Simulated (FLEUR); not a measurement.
# Collinear magnetic orders of CrSe2 with FLEUR

Wanted: the moments of CrSe2 and the energy of each order that was tried.

Main program and level: FLEUR MaX-R8.1; LDA (VWN) with U = 4.4 eV, J = 0.9 eV on Cr d; all-electron FLAPW, Dirac cores, scalar-relativistic bands.

Report form: the programs' logs are mostly left out.

## 1. The starting structure

It takes space group P-3m1 (No. 164, trigonal). Conventional cell: a = 3.528 Å, b = 3.528 Å, c = 5.773 Å, α = 90.00°, β = 90.00°, γ = 120.00°. Cr has 6 Se at 2.49 Å nearest. Nearest to Se lie 3 Cr at 2.49 Å. Farther neighbours and most contacts between anions are not listed.

The cell comes from a database of computed structures and need not be the stable phase.

## 2. Start 1: ferro +

The parallel start is the test of whether parallel moments hold. The U counters the self-interaction that shrinks the moments of a localised shell.

inpgen writes inp.xml from crystal.txt; cutoffs, mixing, functional, smearing and local orbitals are then set in the file. The k list default-1 (kpts.xml, not shown) is a Γ-centred 8×8×4 mesh; where the ranks do not divide the number of points, some are split in two of half the weight.

inp.xml reads:

```
<?xml version="1.0" encoding="UTF-8" standalone="no"?>
<fleurInput fleurInputVersion="0.39">
   <comment>
      CrSe2
   </comment>
   <calculationSetup>
      <cutoffs Kmax="3.6" Gmax="10.8" GmaxXC="10.8" numbands="0"/>
      <scfLoop itmax="130" minDistance="0.0001" maxIterBroyd="15" imix="Anderson" alpha="0.05" precondParam="0.0" spinf="2.0" sdNocoIR="T"/>
      <coreElectrons ctail="T" frcor="F" kcrel="0" coretail_lmax="0"/>
      <xcFunctional name="vwn" relativisticCorrections="F"/>
      <magnetism jspins="2"/>
      <soc l_soc="F" theta="0.0" phi="0.0" spav="F"/>
      <expertModes spex="0" secvar="F"/>
      <geometryOptimization l_f="F" forcealpha="1.0" forcemix="BFGS" epsdisp="0.00001" epsforce="0.00001"/>
      <ldaU l_linMix="F" mixParam="0.05" spinf="1.0"/>
   </calculationSetup>
   <cell>
      <bzIntegration valenceElectrons="46.0" mode="hist" fermiSmearingEnergy="0.00110248">
         <kPointListSelection listName="default-1"/>
         <xi:include xmlns:xi="http://www.w3.org/2001/XInclude" href="kpts.xml"> </xi:include>
      </bzIntegration>
      <xi:include xmlns:xi="http://www.w3.org/2001/XInclude" href="sym.xml"> </xi:include>
      <bulkLattice scale="1.0">
         <bravaisMatrix>
            <row-1>    6.6670781183330181     0.0000000000188973     0.0000000000000000</row-1>
            <row-2>   -3.3335390591665091     5.7738590194852479     0.0000000000000000</row-2>
            <row-3>    0.0000000000000000     0.0000000000000000    10.9094396806507401</row-3>
         </bravaisMatrix>
      </bulkLattice>
   </cell>
   <atomSpecies>
      <species name="Chromium (3.000" element="Cr" atomicNumber="24">
         <mtSphere radius="2.29" gridPoints="757" logIncrement="0.016"/>
         <atomicCutoffs lmax="8" lnonsphr="6"/>
         <electronConfig flipSpins="F">
            <coreConfig>(1s1/2) (2s1/2) (2p1/2) (2p3/2)</coreConfig>
            <valenceConfig>(3s1/2) (3p1/2) (3p3/2) (4s1/2) (3d3/2) (3d5/2)</valenceConfig>
            <stateOccupation state="(4s1/2)" spinUp="0.5" spinDown="0.5"/>
            <stateOccupation state="(3d3/2)" spinUp="1.0" spinDown="1.0"/>
            <stateOccupation state="(3d5/2)" spinUp="3.0" spinDown="0.0"/>
         </electronConfig>
         <energyParameters s="4" p="4" d="3" f="4"/>
         <ldaU l="2" U="4.4" J="0.9" l_amf="F"/>
         <lo type="SCLO" l="0" n="3" eDeriv="0"/>
         <lo type="SCLO" l="1" n="3" eDeriv="0"/>
      </species>
      <species name="Selenium (Se)" element="Se" atomicNumber="34">
         <mtSphere radius="2.29" gridPoints="757" logIncrement="0.016"/>
         <atomicCutoffs lmax="8" lnonsphr="6"/>
         <electronConfig flipSpins="F">
            <coreConfig>(1s1/2) (2s1/2) (2p1/2) (2p3/2) (3s1/2) (3p1/2) (3p3/2)</coreConfig>
            <valenceConfig>(4s1/2) (3d3/2) (3d5/2) (4p1/2) (4p3/2)</valenceConfig>
            <stateOccupation state="(4p1/2)" spinUp="0.666667" spinDown="0.666667"/>
            <stateOccupation state="(4p3/2)" spinUp="1.333333" spinDown="1.333333"/>
         </electronConfig>
         <energyParameters s="4" p="4" d="3" f="4"/>
      </species>
   </atomSpecies>
   <atomGroups>
      <atomGroup species="Chromium (3.000">
         <relPos label="                   1">.0000000000 .0000000000 .0000000000</relPos>
         <force calculate="T" relaxXYZ="TTT"/>
      </atomGroup>
      <atomGroup species="Selenium (Se)">
         <relPos label="                   2">-1.000/3.000 1.000/3.000 -.2471489900</relPos>
         <relPos label="                   3">1.000/3.000 -1.000/3.000 .2471489900</relPos>
         <force calculate="T" relaxXYZ="TTT"/>
      </atomGroup>
   </atomGroups>
   <output dos="F" band="F" slice="F">
      <bandDOS minEnergy="-.5*Htr" maxEnergy="0.5*Htr" sigma="0.015" storeEVData="T"/>
      <plotting iplot="0" polar="F">
         <plot TwoD="T" vec1="  1.0  0.0  0.0" vec2="  0.0  1.0  0.0" vec3="  0.0  0.0  1.0" zero="  0.0  0.0  0.0" file="plot"/>
      </plotting>
      <moessbauerParams electricFieldGradient="F" isomerShift="F" coreHyperfine="F" valenceHyperfine="F"/>
   </output>
</fleurInput>
```

crystal.txt reads:

```
CrSe2
&input film=F cartesian=F /
3.52806580358  0.00000000001  0.00000000000
-1.76403290179  3.05539461212  0.00000000000
0.00000000000  0.00000000000  5.77302686280
1.8897261246
1.0 1.0 1.0

3
24 0.00000000000  0.00000000000  0.00000000000 : 3.000
34 0.66666666667  0.33333333333  0.75285101000
34 0.33333333333  0.66666666667  0.24714899000

&kpt div1=8 div2=8 div3=4 gamma=T /
```

Command:

```
> OMP_NUM_THREADS=1 inpgen -f crystal.txt > inpgen.log  # inp.xml is then edited as shown
> OMP_NUM_THREADS=1 mpirun -n 4 fleur_MPI > fleur.log
```

Run time: 18 s. Hardware: 4 MPI ranks of Intel Xeon 6975P-C (Granite Rapids), shared host; peak memory 0.25 GiB.

Spin moment in the muffin-tin sphere by atom:

| atom | spin moment in the muffin-tin sphere (μB) |
| --- | --- |
| Cr1 | 2.90 |
| Se2 | -0.18 |
| Se3 | -0.18 |

Read from the output:

```
free energy                                                       : -160628.8877 eV
program's band gap on this mesh (in a metal only a level spacing) : 0.04314 eV
magnetization                                                     : 2.626 μB
final state                                                       : ferromagnetic, with opposed induced moments
```

After 24 cycles the largest moment stands at 2.90 μB.

## 3. Run 2 (antiferro q=(0,1/2,1/2) +-)

Another pattern of signs weighs the neighbour shells otherwise.

The cell is doubled to 6 atoms to hold this order. Its mesh is not equivalent to the first one. The k list default-1 (kpts.xml, not shown) is a Γ-centred 8×4×4 mesh.

Changes to inp.xml since step 2:

```diff
@@ -17,3 +17,3 @@
    <cell>
-      <bzIntegration valenceElectrons="46.0" mode="hist" fermiSmearingEnergy="0.00110248">
+      <bzIntegration valenceElectrons="92.0" mode="hist" fermiSmearingEnergy="0.00110248">
          <kPointListSelection listName="default-1"/>
@@ -24,5 +24,5 @@
          <bravaisMatrix>
-            <row-1>    6.6670781183330181     0.0000000000188973     0.0000000000000000</row-1>
-            <row-2>   -3.3335390591665091     5.7738590194852479     0.0000000000000000</row-2>
-            <row-3>    0.0000000000000000     0.0000000000000000    10.9094396806507401</row-3>
+            <row-1>    6.6670781183708128     0.0000000000000000     0.0000000000000000</row-1>
+            <row-2>   -6.6670781183708128    11.5477180388949066     0.0000000000000000</row-2>
+            <row-3>   -3.3335390591854064     5.7738590194474533    10.9094396806507401</row-3>
          </bravaisMatrix>
@@ -40,2 +40,17 @@
             <stateOccupation state="(3d5/2)" spinUp="3.0" spinDown="0.0"/>
+         </electronConfig>
+         <energyParameters s="4" p="4" d="3" f="4"/>
+         <ldaU l="2" U="4.4" J="0.9" l_amf="F"/>
+         <lo type="SCLO" l="0" n="3" eDeriv="0"/>
+         <lo type="SCLO" l="1" n="3" eDeriv="0"/>
+      </species>
+      <species name="Chromium (-3.000" element="Cr" atomicNumber="24">
+         <mtSphere radius="2.29" gridPoints="757" logIncrement="0.016"/>
+         <atomicCutoffs lmax="8" lnonsphr="6"/>
+         <electronConfig flipSpins="F">
+            <coreConfig>(1s1/2) (2s1/2) (2p1/2) (2p3/2)</coreConfig>
+            <valenceConfig>(3s1/2) (3p1/2) (3p3/2) (4s1/2) (3d3/2) (3d5/2)</valenceConfig>
+            <stateOccupation state="(4s1/2)" spinUp="0.5" spinDown="0.5"/>
+            <stateOccupation state="(3d3/2)" spinUp="1.0" spinDown="1.0"/>
+            <stateOccupation state="(3d5/2)" spinUp="0.0" spinDown="3.0"/>
          </electronConfig>
@@ -63,5 +78,14 @@
       </atomGroup>
+      <atomGroup species="Chromium (-3.000">
+         <relPos label="                   2">.0000000000 1.000/2.000 .0000000000</relPos>
+         <force calculate="T" relaxXYZ="TTT"/>
+      </atomGroup>
       <atomGroup species="Selenium (Se)">
-         <relPos label="                   2">-1.000/3.000 1.000/3.000 -.2471489900</relPos>
-         <relPos label="                   3">1.000/3.000 -1.000/3.000 .2471489900</relPos>
+         <relPos label="                   3">-1.000/3.000 -.2097588400 -.2471489900</relPos>
+         <relPos label="                   5">1.000/3.000 .2097588400 .2471489900</relPos>
+         <force calculate="T" relaxXYZ="TTT"/>
+      </atomGroup>
+      <atomGroup species="Selenium (Se)">
+         <relPos label="                   4">-1.000/3.000 .2902411600 -.2471489900</relPos>
+         <relPos label="                   6">1.000/3.000 -.2902411600 .2471489900</relPos>
          <force calculate="T" relaxXYZ="TTT"/>
```

crystal.txt reads:

```
CrSe2
&input film=F cartesian=F /
3.52806580360  0.00000000000  0.00000000000
-3.52806580360  6.11078922420  0.00000000000
-1.76403290180  3.05539461210  5.77302686280
1.8897261246
1.0 1.0 1.0

6
24 0.00000000000  0.00000000000  0.00000000000 : 3.000
24 0.00000000000  0.50000000000  0.00000000000 : -3.000
34 0.66666666500  0.79024116000  0.75285101000
34 0.66666666500  0.29024116000  0.75285101000
34 0.33333333500  0.20975884000  0.24714899000
34 0.33333333500  0.70975884000  0.24714899000

&kpt div1=8 div2=4 div3=4 gamma=T /
```

Wall time 2.4 min (4 MPI ranks); peak memory 0.65 GiB.

Spin moment in the muffin-tin sphere by atom:

| atom | spin moment in the muffin-tin sphere (μB) |
| --- | --- |
| Cr1 | 2.82 |
| Cr2 | -2.82 |
| Se3 | 0.00 |
| Se4 | 0.00 |
| Se5 | 0.00 |
| Se6 | 0.00 |

Read from the output:

```
free energy                                                       : -321257.6428 eV
program's band gap on this mesh (in a metal only a level spacing) : 1.28e-6 eV
magnetization                                                     : 0 μB
final state                                                       : antiferromagnetic
```

It lies 66.3 meV a seeded atom over the first start, and its largest moment is 2.82 μB against 2.90 μB.

## 4. Run 3 (antiferro q=(0,0,1/2) +-)

Reversing part of the moments tests the sign of the couplings between them.

This order needs a doubled cell of 6 atoms. The mesh is halved along the doubled vector, so that both cells sample the same points. The k list default-1 (kpts.xml, not shown) is a Γ-centred 8×8×2 mesh.

Changes to inp.xml since step 3:

```diff
@@ -24,5 +24,5 @@
          <bravaisMatrix>
-            <row-1>    6.6670781183708128     0.0000000000000000     0.0000000000000000</row-1>
-            <row-2>   -6.6670781183708128    11.5477180388949066     0.0000000000000000</row-2>
-            <row-3>   -3.3335390591854064     5.7738590194474533    10.9094396806507401</row-3>
+            <row-1>    6.6670781183330181     0.0000000000188973     0.0000000000000000</row-1>
+            <row-2>   -3.3335390591665091     5.7738590194852479     0.0000000000000000</row-2>
+            <row-3>    0.0000000000000000     0.0000000000000000    21.8188793613014802</row-3>
          </bravaisMatrix>
@@ -79,3 +79,3 @@
       <atomGroup species="Chromium (-3.000">
-         <relPos label="                   2">.0000000000 1.000/2.000 .0000000000</relPos>
+         <relPos label="                   2">.0000000000 .0000000000 1.000/2.000</relPos>
          <force calculate="T" relaxXYZ="TTT"/>
@@ -83,4 +83,4 @@
       <atomGroup species="Selenium (Se)">
-         <relPos label="                   3">-1.000/3.000 -.2097588400 -.2471489900</relPos>
-         <relPos label="                   5">1.000/3.000 .2097588400 .2471489900</relPos>
+         <relPos label="                   3">-1.000/3.000 1.000/3.000 .3764255050</relPos>
+         <relPos label="                   6">1.000/3.000 -1.000/3.000 -.3764255050</relPos>
          <force calculate="T" relaxXYZ="TTT"/>
@@ -88,4 +88,4 @@
       <atomGroup species="Selenium (Se)">
-         <relPos label="                   4">-1.000/3.000 .2902411600 -.2471489900</relPos>
-         <relPos label="                   6">1.000/3.000 -.2902411600 .2471489900</relPos>
+         <relPos label="                   4">-1.000/3.000 1.000/3.000 -.1235744950</relPos>
+         <relPos label="                   5">1.000/3.000 -1.000/3.000 .1235744950</relPos>
          <force calculate="T" relaxXYZ="TTT"/>
```

crystal.txt reads:

```
CrSe2
&input film=F cartesian=F /
3.52806580358  0.00000000001  0.00000000000
-1.76403290179  3.05539461212  0.00000000000
0.00000000000  0.00000000000  11.54605372560
1.8897261246
1.0 1.0 1.0

6
24 0.00000000000  0.00000000000  0.00000000000 : 3.000
24 0.00000000000  0.00000000000  0.50000000000 : -3.000
34 0.66666666667  0.33333333333  0.37642550500
34 0.66666666667  0.33333333333  0.87642550500
34 0.33333333333  0.66666666667  0.12357449500
34 0.33333333333  0.66666666667  0.62357449500

&kpt div1=8 div2=8 div3=2 gamma=T /
```

Elapsed: 41 s, on 4 MPI ranks; peak memory 0.38 GiB; 2.7 min of CPU time.

Spin moment in the muffin-tin sphere by atom:

| atom | spin moment in the muffin-tin sphere (μB) |
| --- | --- |
| Cr1 | 2.92 |
| Cr2 | -2.92 |
| Se3 | 0.17 |
| Se4 | -0.17 |
| Se5 | -0.17 |
| Se6 | 0.17 |

Numbers from this step:

```
free energy                                                       : -321257.7551 eV
program's band gap on this mesh (in a metal only a level spacing) : 3.45e-7 eV
magnetization                                                     : 0 μB
final state                                                       : antiferromagnetic
```

It lies 10.2 meV a seeded atom over the first start, and its largest moment is 2.92 μB against 2.90 μB.

## 5. An attempt with other settings

A slip in the input shows what the program catches and what it lets pass.

Changes to inp.xml since step 2:

```diff
@@ -7,6 +7,6 @@
       <cutoffs Kmax="3.6" Gmax="10.8" GmaxXC="10.8" numbands="0"/>
-      <scfLoop itmax="130" minDistance="0.0001" maxIterBroyd="15" imix="Anderson" alpha="0.05" precondParam="0.0" spinf="2.0" sdNocoIR="T"/>
+      <scfLoop itmax="50" minDistance="0.0001" maxIterBroyd="15" imix="Anderson" alpha="0.05" precondParam="0.0" spinf="2.0" sdNocoIR="T"/>
       <coreElectrons ctail="T" frcor="F" kcrel="0" coretail_lmax="0"/>
       <xcFunctional name="vwn" relativisticCorrections="F"/>
-      <magnetism jspins="2"/>
+      <magnetism jspins="2" fixed_moment="40.0"/>
       <soc l_soc="F" theta="0.0" phi="0.0" spav="F"/>
```

crystal.txt is that of step 2.

It took 3.6 s on 4 MPI ranks; peak memory 0.2 GiB.

The input passed the program's checks, and the first cycle failed.

The program's message: “Not enough wavefunctions”

The fault in the input: a fixed moment that the cell can't hold.

The target is far beyond the moments that this cell's electrons form.

## 6. Energies of the orders

Free energies are divided by the number of seeded atoms, so that cells of unlike size compare. Wavevectors q in the names are fractions of the primitive cell's reciprocal vectors.

Orders:

| start | final state | typed order kept | energy over the lowest (meV a seeded atom) | largest sphere moment (μB) | net moment (μB a primitive cell) | mesh matched | CPU time (s) |
| --- | --- | --- | --- | --- | --- | --- | --- |
| ferro + | ferromagnetic, with opposed induced moments | yes | 0 | 2.896 | 2.626 | yes | 70.22 |
| antiferro q=(0,1/2,1/2) +- | antiferromagnetic | yes | 66.3 | 2.822 | 0 | no | 579 |
| antiferro q=(0,0,1/2) +- | antiferromagnetic | yes | 10.17 | 2.92 | 0 | yes | 163.2 |

## 7. Spin–orbit coupling, moments along [001]

Spin–orbit coupling ties the spins to the lattice and lets orbital moments form.

A new self-consistent run of the start ferro +, with the moments along z. The k list default-1 (kpts.xml, not shown) is a Γ-centred 8×8×4 mesh.

Changes to inp.xml since step 2:

```diff
@@ -6,3 +6,3 @@
    <calculationSetup>
-      <cutoffs Kmax="3.6" Gmax="10.8" GmaxXC="10.8" numbands="0"/>
+      <cutoffs Kmax="3.6" Gmax="10.8" GmaxXC="10.8" numbands="106"/>
       <scfLoop itmax="130" minDistance="0.0001" maxIterBroyd="15" imix="Anderson" alpha="0.05" precondParam="0.0" spinf="2.0" sdNocoIR="T"/>
@@ -11,3 +11,3 @@
       <magnetism jspins="2"/>
-      <soc l_soc="F" theta="0.0" phi="0.0" spav="F"/>
+      <soc l_soc="T" theta="0.0" phi="0.0" spav="F"/>
       <expertModes spex="0" secvar="F"/>
```

Changes to crystal.txt since step 2:

```diff
@@ -13,2 +13,3 @@
 
+&soc 0.0000000 0.0000000 /
 &kpt div1=8 div2=8 div3=4 gamma=T /
```

The job ended after 69 s (4 MPI ranks; peak memory 0.4 GiB; 4.6 min of CPU time).

Spin moment in the muffin-tin sphere by atom:

| atom | spin moment in the muffin-tin sphere (μB) |
| --- | --- |
| Cr1 | 2.90 |
| Se2 | -0.18 |
| Se3 | -0.18 |

Numbers from this step:

```
free energy                                                       : -160628.9366 eV
program's band gap on this mesh (in a metal only a level spacing) : 0.01509 eV
magnetization                                                     : 2.619 μB
final state                                                       : ferromagnetic, with opposed induced moments
orbital moment along the spin                                     : -0.01469 μB
```

Orbital moment in the sphere, along the spin axis by atom:

| atom | orbital moment in the sphere, along the spin axis (μB) |
| --- | --- |
| Cr1 | -0.0147 |
| Se2 | 0.0019 |
| Se3 | 0.0019 |

## 8. Results

| Quantity | Value |
| --- | --- |
| lowest state found | ferromagnetic (typed ferro +) |
| largest site spin moment | 2.90 μB |
| next finished state | antiferromagnetic, 10.2 meV a seeded atom higher |
| orbital moment on the atom of largest spin, along its spin (spin–orbit run) | -0.0147 μB |

What this shows: The lowest state found is ferromagnetic, reached from the start ferro +, with moments up to 2.90 μB. The next finished state costs 10 meV a seeded atom. The k meshes of the cells are not all equivalent, which blurs small differences. On the atom of largest spin the orbital moment is almost quenched. Only 3 starts were tried; other patterns of signs, canted and longer-period orders were not.

[Logs and program files are shortened in this print: banners, set-up blocks, solver, clock and traceback lines can be left out without a mark of their own.]

[Logs are printed without paths, hosts, clocks, repeated set-up lines and the standing remarks that a program may print on its own settings, such as how far it seeks lower states.]

[Hosts, paths, dates, database ids (printed as entryN), source tags and the programs' standing remarks are cut or masked in the printed files.]

[Where a cell is said to come from a database of computed structures, the database is the Materials Project.]
